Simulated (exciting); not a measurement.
Two BSE runs for the Cl L₂,₃ edge of CaCl2, space group P4_2/mnm. Run A: exciting, all-electron LAPW+lo, LDA, exchange and screened direct term (singlet BSE), 2×2×3 shifted k points, 66 conduction bands, |G+q| up to 3 bohr⁻¹ (2.5 in the exchange term), full RPA screening with nempty = 107, Lorentzian half width 0.45 eV. Run B differs in one setting: k mesh, kernel cutoff, basis, band set, screening or width.

Energy from the Kohn–Sham onset, core level to the lowest empty state found on the meshes used; one zero for both, scaled to A's maximum:

| E (eV) | A | B |
| --- | --- | --- |
| -6.0 | 0.02 | 0.02 |
| -5.5 | 0.02 | 0.02 |
| -5.0 | 0.02 | 0.02 |
| -4.5 | 0.02 | 0.02 |
| -4.0 | 0.03 | 0.03 |
| -3.5 | 0.04 | 0.04 |
| -3.0 | 0.05 | 0.06 |
| -2.5 | 0.08 | 0.09 |
| -2.0 | 0.17 | 0.21 |
| -1.5 | 0.39 | 0.35 |
| -1.0 | 0.35 | 0.29 |
| -0.5 | 0.27 | 0.27 |
| 0.0 | 0.36 | 0.36 |
| 0.5 | 0.40 | 0.32 |
| 1.0 | 0.33 | 0.29 |
| 1.5 | 0.39 | 0.39 |
| 2.0 | 0.46 | 0.45 |
| 2.5 | 0.46 | 0.59 |
| 3.0 | 0.58 | 0.66 |
| 3.5 | 0.74 | 0.55 |
| 4.0 | 0.72 | 0.56 |
| 4.5 | 0.64 | 0.70 |
| 5.0 | 0.72 | 0.70 |
| 5.5 | 0.77 | 0.79 |
| 6.0 | 0.82 | 0.93 |
| 6.5 | 0.88 | 0.86 |
| 7.0 | 0.85 | 0.93 |
| 7.5 | 0.90 | 1.02 |
| 8.0 | 0.99 | 0.86 |
| 8.5 | 0.86 | 0.76 |
| 9.0 | 0.76 | 0.80 |
| 9.5 | 0.77 | 0.85 |
| 10.0 | 0.71 | 0.65 |
| 10.5 | 0.57 | 0.60 |
| 11.0 | 0.53 | 0.70 |
| 11.5 | 0.61 | 0.66 |
| 12.0 | 0.59 | 0.65 |
| 12.5 | 0.54 | 0.64 |
| 13.0 | 0.55 | 0.58 |
| 13.5 | 0.58 | 0.49 |
| 14.0 | 0.58 | 0.51 |
| 14.5 | 0.52 | 0.51 |
| 15.0 | 0.47 | 0.42 |
| 15.5 | 0.45 | 0.37 |
| 16.0 | 0.43 | 0.42 |
| 16.5 | 0.41 | 0.38 |
| 17.0 | 0.42 | 0.43 |
| 17.5 | 0.43 | 0.47 |
| 18.0 | 0.42 | 0.48 |

Which is the likeliest?

The k mesh from 2×2×3 to 1×1×2. Against run A the r.m.s. difference is 13 %. The highest maximum lies at 7.5 eV (1.02), against 7.9 eV (1.00). The first bright state moves from -1.58 to -1.72 eV. The lowest bare transition of this run lies at 0.63 eV, against 0.38. A coarse mesh samples few band energies, and it inflates the long-range part of the attraction. Other settings could leave a like mark; this is the change that was made.

Measured cost of this study's runs, whether or not they are used above (exciting, LDA, LAPW, CaCl2, 6 atoms), all on 2 MPI ranks of Arm Neoverse V2, shared host:

| run | k-mesh | empty bands | runs | wall time |
| --- | --- | --- | --- | --- |
| SCF | 2×2×4 | – | 2 | 48 to 50 s each |
| core-level BSE | 2×2×3 | 66 | 1 | 40 min |
| core-level BSE (altered settings) | 1×1×2 | 66 | 1 | 6.6 min |

Each time is that of one step. Some steps read the files of earlier runs, which need not all be listed here.

[Hosts, paths, dates, database ids (printed as entryN), source tags and the programs' standing remarks are cut or masked in the printed files.]
